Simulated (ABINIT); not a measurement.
# Rb2Te: shift of the fundamental gap against temperature, fitted and tested on a withheld row

System: Rb2Te, 2 Rb and 1 Te in the cell, space group Fm-3m. Cell as run: a = 5.843, b = 5.843, c = 5.843 Å, angles 60.0, 60.0, 60.0°, 3 atoms. From the study “Rb2Te: electron–phonon self-energy of the band edges in ABINIT”.

Method: DFT LDA, scalar-relativistic, plane waves, PseudoDojo norm-conserving pseudopotentials (ABINIT 10.8.3). Settings shared by all rows: cutoff 41 Ha, 12×12×12 k-mesh, fixed occupations, 2×2×2 q-mesh, fine mesh 12×12×12, 27 bands, sternheimer 1, zcut 0.01 eV, froehlich correction on. The last refinement of the mesh changed the shift by +19 meV, so the sum is not converged. Without the analytic Fröhlich term at the zone centre the densest mesh gives -53 meV against -109 meV with it. The difference is the size of the analytic term on this mesh. Spin–orbit coupling is left out, which can shift and split bands of the heavier elements.

Non-adiabatic Allen-Heine-Cardona theory, fixed cell.

Results; the value marked ? is withheld:

```
temperature (K)  shift of the fundamental gap (meV)
              0                                -109
            100                                -156
            200                                   ?
            300                                -322
            400                                -408
            500                                -494
            600                                -581
            700                                -666
            800                                -753
```

**Question.** Fit the rows given and predict the shift of the fundamental gap at temperature = 200 K.

**Law.** In a one-oscillator model the gap shift follows the Bose–Einstein number n = 1/(exp(Θ/T) − 1). A scan over Θ on the fitted rows gives the least misfit at Θ = 110 K, and the rest is a straight line in n. In symbols, ΔE = c0 + c1 n, with shift of the fundamental gap in meV.

**Fit.** Least squares on 8 rows: the means are 3.45132 for n and -436.125 for the value; the sums about the means are Sxx = 41.8093 and Sxy = -3969.54. So c1 = Sxy/Sxx = -94.944 and c0 = -436.125 − c1 × 3.45132 = -108.44.

```
temperature (K)        n  computed     fit  computed − fit
              0        0      -109  -108.4            -0.6
            100  0.49896      -156  -155.8            -0.2
            300   2.2578      -322  -322.8             0.8
            400   3.1593      -408  -408.4             0.4
            500   4.0638      -494  -494.3             0.3
            600   4.9698      -581  -580.3            -0.7
            700   5.8767      -666  -666.4             0.4
            800   6.7842      -753  -752.6            -0.4
```

An adiabatic single oscillator would have c0 = c1/2 = -47.5 meV; the fit has c0 = -108 meV. The two need not agree: several modes take part, and in a polar crystal a non-adiabatic part adds to the shift at all temperatures.

**Prediction.** At temperature = 200 K, n = 1.3638, so the law predicts -237.9 meV. The computed value is -237 meV, 0.9 above the prediction (0.4 % of it). The row lies between fitted rows, so this is an interpolation. The miss is 1.8 times the rms residual of the fit, 0.5.

Measured cost of this study's runs, whether or not they are used above (ABINIT, LDA, Rb2Te, 3 atoms, cutoff 41 Ha, q-mesh 2×2×2), all on 4 MPI ranks of Arm Neoverse N1, shared host:

| run | k-mesh | dense mesh | wall time |
| --- | --- | --- | --- |
| phonons and first-order potentials by linear response | 4×4×4 | – | 25 min |
| electron-phonon self-energy | 12×12×12 | 12×12×12 | 5.2 min |

Each time is that of one step. Some steps read the files of earlier runs, which need not all be listed here.

[Launcher and loader lines and one remark on files are left out of these logs.]

[Logs are printed without paths, hosts, clocks, repeated set-up lines and the standing remarks that a program may print on its own settings, such as how far it seeks lower states.]

[Hosts, paths, dates, database ids (printed as entryN), source tags and the programs' standing remarks are cut or masked in the printed files.]
